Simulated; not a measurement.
# Angle-resolved view of the (111) face of CsCl-type YCu (slab Y6Cu5), part 2 of 2

How far below the vacuum do the levels of the (111) face of CsCl-type YCu (slab Y6Cu5) lie, and where along the normal do they sit?

DFT, LDA, plane-wave PAW, default files, scalar-relativistic.

So far. Step 2 (Layer-resolved bands, DOS and potential): The largest force component on a free atom is 0.052 eV/Å, a little over the usual target of 0.03 eV/Å. At the Fermi level the DOS is 8.25 states/eV a cell, and on the broadened curves Y 4d holds 70 % of the total there.

### 3. A slab without images along the normal

Cutting the Coulomb interaction along the normal removes the images by another route.

Input file input.yaml:

```yaml
crystal:
  lattice:
    - [4.8905136848, 0.0, 0.0]
    - [2.4452568424, 4.2353090886, 0.0]
    - [0.0, 0.0, 25.9827192565]
  atoms:
    - { symbol: "Y", position: [1.0, 0.0, 0.6825896944] }
    - { symbol: Cu, position: [0.3333333333, 0.3333333333, 0.6459232454] }
    - { symbol: "Y", position: [0.6666666667, 0.6666666667, 0.609973711] }
    - { symbol: Cu, position: [1.0, 0.0, 0.57684122] }
    - { symbol: "Y", position: [0.3333333333, 0.3333333333, 0.53842061] }
    - { symbol: Cu, position: [0.6666666667, 0.6666666667, 0.5] }
    - { symbol: "Y", position: [1.0, 0.0, 0.46157939] }
    - { symbol: Cu, position: [0.3333333333, 0.3333333333, 0.4228757765] }
    - { symbol: "Y", position: [0.6666666667, 0.6666666667, 0.3899212787] }
    - { symbol: Cu, position: [1.0, 0.0, 0.3540342007] }
    - { symbol: "Y", position: [0.3333333333, 0.3333333333, 0.3171796631] }
  periodic: [true, true, false]
kpoints:
  mp_grid: { grid: [12, 12, 1] }
scf:
  occupations: { method: fermi_dirac, width: 0.05 }
  n_extra_bands: 15
hamiltonian:
  xc: lda
  pseudopotentials: { kind: paw }
output:
  forces: true
  write_potential: true
  volumetric_format: []
  dos:
    projected: true
    de: 0.05
    e_range: [-30, 12]
    method: { smearing: { sigma: 0.15, scheme: gaussian } }
```

The run is started by

```
$ dft run input.yaml --threads 8 --pin off --max-ram 20480MiB --backend cpu --events-out ev --progress --plain --runs-dir out
```

Wall time 32 s (8 threads of AMD EPYC 7B13 (Zen 3), shared host); peak memory 3.7 GiB.

This step gave:

| Quantity | Value |
| --- | --- |
| Fermi energy | -2.752 eV |
| share of occupied states in no projected shell | 0.0104 of the occupied states in the window |
| DOS at the Fermi level | 8.249 states/eV/cell |
| work function, upper face | 2.753 eV |
| work function, lower face | 2.751 eV |

The DOS has structure finer than the step of the table below, so its rows give means over 1 eV, whole bins alone (the curve runs from -25.5 to 1.68 eV). Peaks (eV: height): total -23.5: 38.4, -22.4: 42.6, -3.2: 78.6, 0.5: 21.0; Cu 3d -3.2: 74.0; Y 4d -3.5: 3.62, 0.5: 17.6; Y 5s -4.1: 1.22, -3.5: 0.884, -1.2: 1.81, -0.6: 1.36; Cu 4s -4.1: 2.62, -2.5: 1.87, -1.1: 0.485.

* holds the states left over by the projection beside any projected weight of its own, shared among the starred shells. Table of DOS by E, zero at the Fermi level; means over each step; 7 of 8 lines; values in states/eV/cell:

| E (eV) | total | Cu 3d | Y 4d | Y 5s | Cu 4s | Y 5p* | Cu 4p* |
| --- | --- | --- | --- | --- | --- | --- | --- |
| -25 | 0 | 0 | 0 | 0 | 0 | 0 | 0 |
| -24 | 5.45 | 0.00676 | 0.0208 | 0.0103 | 0.0255 | 0 | 8.3e-5 |
| -23 | 19.6 | 0.0354 | 0.133 | 0.0632 | 0.126 | 0 | 4.6e-4 |
| -22 | 10.9 | 0.0183 | 0.0591 | 0.0272 | 0.0179 | 0 | 1.8e-4 |
| -21 | 0 | 0 | 0 | 0 | 0 | 0 | 0 |
| -20 | 0 | 0 | 0 | 0 | 0 | 0 | 0 |
| -19 | 0 | 0 | 0 | 0 | 0 | 0 | 0 |
| -18 | 0 | 0 | 0 | 0 | 0 | 0 | 0 |
| -17 | 0 | 0 | 0 | 0 | 0 | 0 | 0 |
| -16 | 0 | 0 | 0 | 0 | 0 | 0 | 0 |
| -15 | 0 | 0 | 0 | 0 | 0 | 0 | 0 |
| -14 | 0 | 0 | 0 | 0 | 0 | 0 | 0 |
| -13 | 0 | 0 | 0 | 0 | 0 | 0 | 0 |
| -12 | 0 | 0 | 0 | 0 | 0 | 0 | 0 |
| -11 | 0 | 0 | 0 | 0 | 0 | 0 | 0 |
| -10 | 0 | 0 | 0 | 0 | 0 | 0 | 0 |
| -9 | 0 | 0 | 0 | 0 | 0 | 0 | 0 |
| -8 | 0 | 0 | 0 | 0 | 0 | 0 | 0 |
| -7 | 0.00526 | 0 | 2.4e-5 | 0.00304 | 0.00214 | 4.8e-5 | 4.9e-6 |
| -6 | 0.660 | 0.00247 | 0.0111 | 0.360 | 0.273 | 0.0124 | 9.6e-4 |
| -5 | 1.84 | 0.0801 | 0.150 | 0.784 | 0.762 | 0.0555 | 0.00431 |
| -4 | 14.0 | 8.88 | 2.33 | 0.873 | 1.75 | 0.150 | 0.0215 |
| -3 | 41.1 | 37.2 | 2.19 | 0.655 | 0.936 | 0.165 | 0.0477 |
| -2 | 4.16 | 1.38 | 1.51 | 0.603 | 0.555 | 0.0697 | 0.0396 |
| -1 | 7.04 | 0.575 | 4.27 | 1.40 | 0.265 | 0.306 | 0.227 |
| 0 | 11.7 | 0.712 | 8.67 | 0.768 | 0.288 | 0.687 | 0.536 |
| 1 | 11.1 | 0.384 | 8.71 | 0.538 | 0.235 | 0.700 | 0.554 |

The planar mean, electrostatic potential oscillates, so the rows of the table below give means over windows of 1 Å about each position, cut where the curve ends. Its maxima inside the range that stand out by 2 % of the span (Å: eV): 9.2: -7.50, 10.1: -7.22, 12.0: -6.65, 12.9: -6.83, 14.0: -6.67, 15.9: -7.18, 16.8: -7.53. Its minima: 8.8: -8.10, 9.7: -7.88, 10.7: -8.54, 12.6: -7.25, 13.4: -7.26, 15.3: -8.55, 16.3: -7.89, 17.2: -8.13.

From the Fermi level. Table of planar mean, electrostatic potential by z; means over each step:

z (Å), planar mean, electrostatic potential (eV) and a bar from the least value:
```
        0       2.75 ##############################
        1       2.75 ##############################
        2       2.75 ##############################
        3       2.75 ##############################
        4       2.75 ##############################
        5       2.72 ##############################
        6       2.49 #############################
        7       0.96 #########################
        8      -5.14 ########
        9      -7.78 #
       10      -7.67 #
       11      -7.94 
       12      -6.95 ###
       13      -7.07 ###
       14      -6.98 ###
       15      -7.97 
       16      -7.64 #
       17      -7.80 
       18      -5.01 ########
       19       1.04 #########################
       20       2.50 #############################
       21       2.72 ##############################
       22       2.75 ##############################
       23       2.75 ##############################
       24       2.75 ##############################
       25       2.75 ##############################
       26       2.75 ##############################
       27       2.75 ##############################
       28       2.75 ##############################
       29       2.75 ##############################
       30       2.75 ##############################
       31       2.75 ##############################
       32       2.75 ##############################
       33       2.75 ##############################
       34       2.75 ##############################
       35       2.75 ##############################
       36       2.75 ##############################
       37       2.75 ##############################
       38       2.75 ##############################
       39       2.75 ##############################
       40       2.75 ##############################
       41       2.75 ##############################
       42       2.75 ##############################
```

Side by side:

| quantity | this run | base run | difference |
| --- | --- | --- | --- |
| work function, upper face (eV) | 2.7533 | 2.7524 | 9.0e-4 |
| work function, lower face (eV) | 2.7513 | 2.7524 | -0.00110 |
| DOS at the Fermi level (states/eV/cell) | 8.2495 | 8.2496 | -1.0e-4 |

The work function move by 0.00 eV at most against the base run, so this change doesn't matter for them.

### 4. Z+1 stand-in on atom 1

System of this step: Y5ZrCu5. The cell holds 11 atoms: 1 Zr, 5 Cu and 5 Y. Cell: a = 4.891 Å, b = 4.891 Å, c = 25.983 Å, α = 90.0°, β = 90.0°, γ = 60.0°. It derives from YCu. Regions: L1, 1 atom (1 Zr); L2, 1 atom (1 Cu); L3, 1 atom (1 Y); mid, 3 atoms (2 Y and 1 Cu); rest, 5 atoms (3 Cu and 2 Y). Vacuum lies along c.

An atom with a screened core hole acts much like the next element, so total energies with that element on different sites give core-level shifts.

input.yaml, as its differences from that of step 3:

```diff
@@ -6,3 +6,3 @@
   atoms:
-    - { symbol: "Y", position: [1.0, 0.0, 0.6825896944] }
+    - { symbol: Zr, position: [1.0, 0.0, 0.6825896944] }
     - { symbol: Cu, position: [0.3333333333, 0.3333333333, 0.6459232454] }
@@ -17,3 +17,2 @@
     - { symbol: "Y", position: [0.3333333333, 0.3333333333, 0.3171796631] }
-  periodic: [true, true, false]
 kpoints:
@@ -22,3 +21,3 @@
   occupations: { method: fermi_dirac, width: 0.05 }
-  n_extra_bands: 15
+  n_extra_bands: 12
 hamiltonian:
@@ -30,6 +29,4 @@
   volumetric_format: []
-  dos:
-    projected: true
-    de: 0.05
-    e_range: [-30, 12]
-    method: { smearing: { sigma: 0.15, scheme: gaussian } }
+efield:
+  axis: 3
+  dipole_correction: true
```

Elapsed: 19 s, on 8 threads; peak memory 2.5 GiB; 2.4 min of CPU time.

This step gave:

```yaml
free_energy: -55581.1826 eV
energy_at_zero_smearing: -55581.1299 eV
smearing_term_ts: 0.1054 eV
fermi_energy: 3.628 eV
```

### 5. Z+1 stand-in on atom 2

A self-consistent run at this geometry gives its density, potential and energy.

System of this step: Y6ZnCu4. The cell holds 11 atoms: 6 Y, 1 Zn and 4 Cu. Cell: a = 4.891 Å, b = 4.891 Å, c = 25.983 Å, α = 90.0°, β = 90.0°, γ = 60.0°. It derives from YCu. Regions: L1, 1 atom (1 Y); L2, 1 atom (1 Zn); L3, 1 atom (1 Y); mid, 3 atoms (2 Y and 1 Cu); rest, 5 atoms (3 Cu and 2 Y). Vacuum lies along c.

The same swap on atom 2.

input.yaml, as its differences from that of step 4:

```diff
@@ -6,4 +6,4 @@
   atoms:
-    - { symbol: Zr, position: [1.0, 0.0, 0.6825896944] }
-    - { symbol: Cu, position: [0.3333333333, 0.3333333333, 0.6459232454] }
+    - { symbol: "Y", position: [1.0, 0.0, 0.6825896944] }
+    - { symbol: Zn, position: [0.3333333333, 0.3333333333, 0.6459232454] }
     - { symbol: "Y", position: [0.6666666667, 0.6666666667, 0.609973711] }
```

Run time: 18 s. Hardware: 8 threads; peak memory 2.4 GiB.

This step gave:

| Quantity | Value |
| --- | --- |
| free energy | -51941.7667 eV |
| energy at zero smearing | -51941.7247 eV |
| smearing term TS | 0.08400 eV |
| Fermi energy | 3.727 eV |

### 6. Z+1 stand-in on atom 3

System of this step: Y5ZrCu5. The cell holds 11 atoms: 5 Y, 5 Cu and 1 Zr. Its edges and angles: a = 4.891 Å, b = 4.891 Å, c = 25.983 Å, α = 90.0°, β = 90.0°, γ = 60.0°. It derives from YCu. Regions: L1, 1 atom (1 Y); L2, 1 atom (1 Cu); L3, 1 atom (1 Zr); mid, 3 atoms (2 Y and 1 Cu); rest, 5 atoms (3 Cu and 2 Y). Vacuum lies along c.

The same swap on atom 3.

input.yaml, as its differences from that of step 5:

```diff
@@ -7,4 +7,4 @@
     - { symbol: "Y", position: [1.0, 0.0, 0.6825896944] }
-    - { symbol: Zn, position: [0.3333333333, 0.3333333333, 0.6459232454] }
-    - { symbol: "Y", position: [0.6666666667, 0.6666666667, 0.609973711] }
+    - { symbol: Cu, position: [0.3333333333, 0.3333333333, 0.6459232454] }
+    - { symbol: Zr, position: [0.6666666667, 0.6666666667, 0.609973711] }
     - { symbol: Cu, position: [1.0, 0.0, 0.57684122] }
```

Run time: 22 s. Hardware: 8 threads; peak memory 2.5 GiB.

Numbers from this step:

```
free energy             : -55582.1277 eV
energy at zero smearing : -55582.0670 eV
smearing term TS        : 0.1214 eV
Fermi energy            : 3.793 eV
```

### 7. Z+1 stand-in on atom 6

System of this step: Y6ZnCu4. The cell holds 11 atoms: 6 Y, 4 Cu and 1 Zn. Cell: a = 4.891 Å, b = 4.891 Å, c = 25.983 Å, α = 90.0°, β = 90.0°, γ = 60.0°. It derives from YCu. Regions: L1, 1 atom (1 Y); L2, 1 atom (1 Cu); L3, 1 atom (1 Y); mid, 3 atoms (2 Y and 1 Zn); rest, 5 atoms (3 Cu and 2 Y). Vacuum lies along c.

The same swap on atom 6.

input.yaml, as its differences from that of step 6:

```diff
@@ -8,6 +8,6 @@
     - { symbol: Cu, position: [0.3333333333, 0.3333333333, 0.6459232454] }
-    - { symbol: Zr, position: [0.6666666667, 0.6666666667, 0.609973711] }
+    - { symbol: "Y", position: [0.6666666667, 0.6666666667, 0.609973711] }
     - { symbol: Cu, position: [1.0, 0.0, 0.57684122] }
     - { symbol: "Y", position: [0.3333333333, 0.3333333333, 0.53842061] }
-    - { symbol: Cu, position: [0.6666666667, 0.6666666667, 0.5] }
+    - { symbol: Zn, position: [0.6666666667, 0.6666666667, 0.5] }
     - { symbol: "Y", position: [1.0, 0.0, 0.46157939] }
```

Elapsed: 21 s, on 8 threads; peak memory 2.4 GiB.

This step gave:

```
free energy             : -51941.7755 eV
energy at zero smearing : -51941.7348 eV
smearing term TS        : 0.08142 eV
Fermi energy            : 3.746 eV
```

### 8. Z+1 stand-in on atom 5

System of this step: Y5ZrCu5. The cell holds 11 atoms: 5 Y, 5 Cu and 1 Zr. Its edges and angles: a = 4.891 Å, b = 4.891 Å, c = 25.983 Å, α = 90.0°, β = 90.0°, γ = 60.0°. It derives from YCu. Regions: L1, 1 atom (1 Y); L2, 1 atom (1 Cu); L3, 1 atom (1 Y); mid, 3 atoms (1 Zr, 1 Cu and 1 Y); rest, 5 atoms (3 Cu and 2 Y). Vacuum lies along c.

The same swap on atom 5.

input.yaml, as its differences from that of step 7:

```diff
@@ -10,4 +10,4 @@
     - { symbol: Cu, position: [1.0, 0.0, 0.57684122] }
-    - { symbol: "Y", position: [0.3333333333, 0.3333333333, 0.53842061] }
-    - { symbol: Zn, position: [0.6666666667, 0.6666666667, 0.5] }
+    - { symbol: Zr, position: [0.3333333333, 0.3333333333, 0.53842061] }
+    - { symbol: Cu, position: [0.6666666667, 0.6666666667, 0.5] }
     - { symbol: "Y", position: [1.0, 0.0, 0.46157939] }
```

Wall time 21 s (8 threads); peak memory 2.5 GiB; 2.7 min of CPU time.

Numbers from this step:

```yaml
free_energy: -55582.0396 eV
energy_at_zero_smearing: -55581.9902 eV
smearing_term_ts: 0.09885 eV
fermi_energy: 3.778 eV
```

### 9. Shifts from the Z+1 runs

An atom with a screened core hole acts like the next element, so the difference of two such total energies is the shift between the two sites; positive is more bound. Shifts count from the last listed atom of each element.

| atom | region | replaced by | shell meant | free energy (eV) | shift (eV) |
| --- | --- | --- | --- | --- | --- |
| Y1 | layer 1 | Zr | 3d | -55581.183 | +0.86 |
| Y3 | layer 3 | Zr | 3d | -55582.128 | -0.09 |
| Y5 | middle | Zr | 3d | -55582.040 | +0.00 |
| Cu2 | layer 2 | Zn | 2p | -51941.767 | +0.01 |
| Cu6 | middle | Zn | 2p | -51941.775 | +0.00 |

The stand-in's nearest image is 4.9 Å away. The method gives no absolute levels and the same shift for every shell of an atom.

### 10. Maps in the surface zone

System of this step: Y6Cu5. The cell holds 11 atoms: 6 Y and 5 Cu. Cell: a = 4.891 Å, b = 4.891 Å, c = 25.983 Å, α = 90.0°, β = 90.0°, γ = 60.0°. It derives from YCu. How the cell was made: not stoichiometric; both faces alike. Regions: L1, 1 atom (1 Y); L2, 1 atom (1 Cu); L3, 1 atom (1 Y); mid, 3 atoms (2 Y and 1 Cu); rest, 5 atoms (3 Cu and 2 Y). Vacuum lies along c.

Analysers record intensity over the zone at fixed energy, so the same weights are taken on a square grid of wave vectors.

input.yaml, as its differences from that of step 8:

```diff
@@ -10,3 +10,3 @@
     - { symbol: Cu, position: [1.0, 0.0, 0.57684122] }
-    - { symbol: Zr, position: [0.3333333333, 0.3333333333, 0.53842061] }
+    - { symbol: "Y", position: [0.3333333333, 0.3333333333, 0.53842061] }
     - { symbol: Cu, position: [0.6666666667, 0.6666666667, 0.5] }
@@ -21,3 +21,3 @@
   occupations: { method: fermi_dirac, width: 0.05 }
-  n_extra_bands: 12
+  n_extra_bands: 15
 hamiltonian:
@@ -29,4 +29,18 @@
   volumetric_format: []
-efield:
-  axis: 3
-  dipole_correction: true
+  eigenstates:
+    kpoints:
+      - [0.2839185, 0.0218145, 0.0]
+      - [0.3555267, 0.0576186, 0.0]
+      - [0.4271348, 0.0934227, 0.0]
+      - [0.498743, 0.1292267, 0.0]
+      - [-0.4296489, 0.1650308, 0.0]
+      - [-0.3580407, 0.2008349, 0.0]
+      # [... 115 more points ...]
+      - [-0.0716081, -0.0358041, 0.0]
+      - [0.0, 0.0, 0.0]
+    e_range: [-3.0, 1.5]
+    unfold:
+      supercell_matrix: [[1, 0, 0], [0, 1, 0], [0, 0, 1]]
+      layers:
+        axis: 3
+        edges: [0.163231, 0.406398, 0.410702, 0.589067, 0.593407, 0.836538]
```

Elapsed: 1.7 min, on 8 threads; peak memory 4.7 GiB; 14 min of CPU time.

Numbers from this step:

| Property | Result |
| --- | --- |
| free energy | -55250.9912 eV |
| energy at zero smearing | -55250.9590 eV |
| smearing term TS | 0.06445 eV |
| Fermi energy | 3.779 eV |
| work function, upper face | 2.752 eV |
| work function, lower face | 2.752 eV |

A(k, E = +0.00 eV), top over kx and ky. Zero: Fermi level; centre [0, 0, 0]; axes [1, 0, 0], [0, 1, 0].

Values in eV⁻¹, 12 rows by 16 columns, each cell a mean:
```
1.20 1.37 1.55 1.45 1.31 1.31 1.53 2.04 2.04 1.53 1.31 1.31 1.45 1.55 1.37 1.20
1.10 1.16 1.27 1.26 1.11 1.28 1.80 2.31 2.31 1.80 1.28 1.11 1.26 1.27 1.16 1.10
1.27 1.54 1.74 1.62 1.37 1.26 1.41 1.86 1.86 1.41 1.26 1.37 1.62 1.74 1.54 1.27
1.46 2.05 2.35 2.22 1.55 1.19 1.16 1.23 1.23 1.16 1.19 1.55 2.22 2.35 2.05 1.46
1.33 1.77 2.08 1.90 1.55 1.19 1.21 1.33 1.33 1.21 1.19 1.55 1.90 2.08 1.77 1.33
1.19 1.25 1.41 1.22 1.19 1.21 1.38 1.62 1.62 1.38 1.21 1.19 1.22 1.41 1.25 1.19
1.19 1.25 1.41 1.22 1.19 1.21 1.38 1.62 1.62 1.38 1.21 1.19 1.22 1.41 1.25 1.19
1.33 1.77 2.08 1.90 1.55 1.19 1.21 1.33 1.33 1.21 1.19 1.55 1.90 2.08 1.77 1.33
1.46 2.05 2.35 2.22 1.55 1.19 1.16 1.23 1.23 1.16 1.19 1.55 2.22 2.35 2.05 1.46
1.27 1.54 1.74 1.62 1.37 1.26 1.41 1.86 1.86 1.41 1.26 1.37 1.62 1.74 1.54 1.27
1.10 1.16 1.27 1.26 1.11 1.28 1.80 2.31 2.31 1.80 1.28 1.11 1.26 1.27 1.16 1.10
1.20 1.37 1.55 1.45 1.31 1.31 1.53 2.04 2.04 1.53 1.31 1.31 1.45 1.55 1.37 1.20
```
Columns: kx (Å⁻¹) from -0.92 to 0.92; rows upwards: ky (Å⁻¹) from -0.92 to 0.92.

A(k, E = -0.50 eV), top over kx and ky. Zero: Fermi level; centre [0, 0, 0]; axes [1, 0, 0], [0, 1, 0].

Ten even steps from '0' (0.55 eV⁻¹) to '9' (1.73 eV⁻¹):
```
797424236777632424797
676544243535342445676
555224443414344422555
677544243636342445776
897424236888632424798
995454656989656454599
873137865676568731378
645459964444469954546
242479863111368974242
244567642000246765442
452255541000145552254
244567642000246765442
242479863111368974242
645459964444469954546
873137865676568731378
995454656989656454599
897424236888632424798
677544243636342445776
555224443414344422555
676544243535342445676
797424236777632424797
```
Columns: kx (Å⁻¹) from -0.92 to 0.92; rows upwards: ky (Å⁻¹) from -0.92 to 0.92.

Levels are drawn here with a half width of 0.2 eV, so heights of A(k,E) don't compare between steps with other widths.

In the map at +0.00 eV the intensity peaks 0.83 Å⁻¹ from the map's centre (the map runs past the first zone), and 100 % of the points pass 30 % of that peak; the grid step of 0.09 Å⁻¹ is coarse against sharp contours.

### 11. What came out

| Item | Value |
| --- | --- |
| work function | 2.75 eV |
| Cu 3d centre of the filled part above −10 eV, from the plotted curve, middle | -3.18 eV |
| Y 4d centre of the filled part above −10 eV, from the plotted curve, middle | -2.03 eV |
| Y 4d centre of the filled part above −10 eV, from the plotted curve, layer 1 | -1.52 eV |
| Y 4d centre of the filled part above −10 eV, from the plotted curve, layer 3 | -1.90 eV |
| Y core shifts among the listed atoms, from the last listed one | -0.09 to +0.86 eV |
| Cu core shifts among the listed atoms, from the last listed one | +0.00 to +0.01 eV |

In words: The Fermi level of the (111) face of CsCl-type YCu (slab Y6Cu5) lies 2.75 eV below the vacuum. Only the strongest levels a point were stored, too few to count surface states. Core shifts by the Z+1 route: Y -0.09 to +0.86 eV; Cu +0.00 to +0.01 eV. Among the sites run, the most bound Y 3d level is that of Y1 (layer 1), bonded to 4 Cu and 3 Y; the least bound, 0.95 eV shallower, that of Y3 (layer 3), bonded to 7 Cu and 6 Y. At 21.2 eV the valence spectrum has its highest listed peaks within 10.8 eV at 0.3 eV (Y 4d), 2.5 eV (Y 4d) and 3.2 eV (Cu 3d). At 1486.7 eV the valence spectrum has its highest listed peak within 13 eV at 3.2 eV (Cu 3d), and the deeper Y 4p line at 22.5 eV is higher still (without the spin–orbit splitting that a measurement shows). The shell named is the one with most of the intensity, cross sections included, not always the one with most states there. With Coulomb interaction cut along the normal, the work function stays within 0.02 eV. The structure comes from a computed Materials Project entry, not from a measurement. Small or evenly spaced maxima in the DOS and spectra can be ripples of the k-mesh or the slab's few quantum-well levels. The slab's own atoms span 9.5 Å, so bulk bands appear as a few quantum-well levels, and states of the two faces can mix.

[Logs are printed without paths, hosts, clocks, repeated set-up lines and the standing remarks that a program may print on its own settings, such as how far it seeks lower states.]

[Hosts, paths, dates, database ids (printed as entryN), source tags and the programs' standing remarks are cut or masked in the printed files.]

[Maps of the electrostatic potential energy from the program leave out the sawtooth potential of an applied field or a dipole correction, so their vacuum need not be flat; work functions include it.]
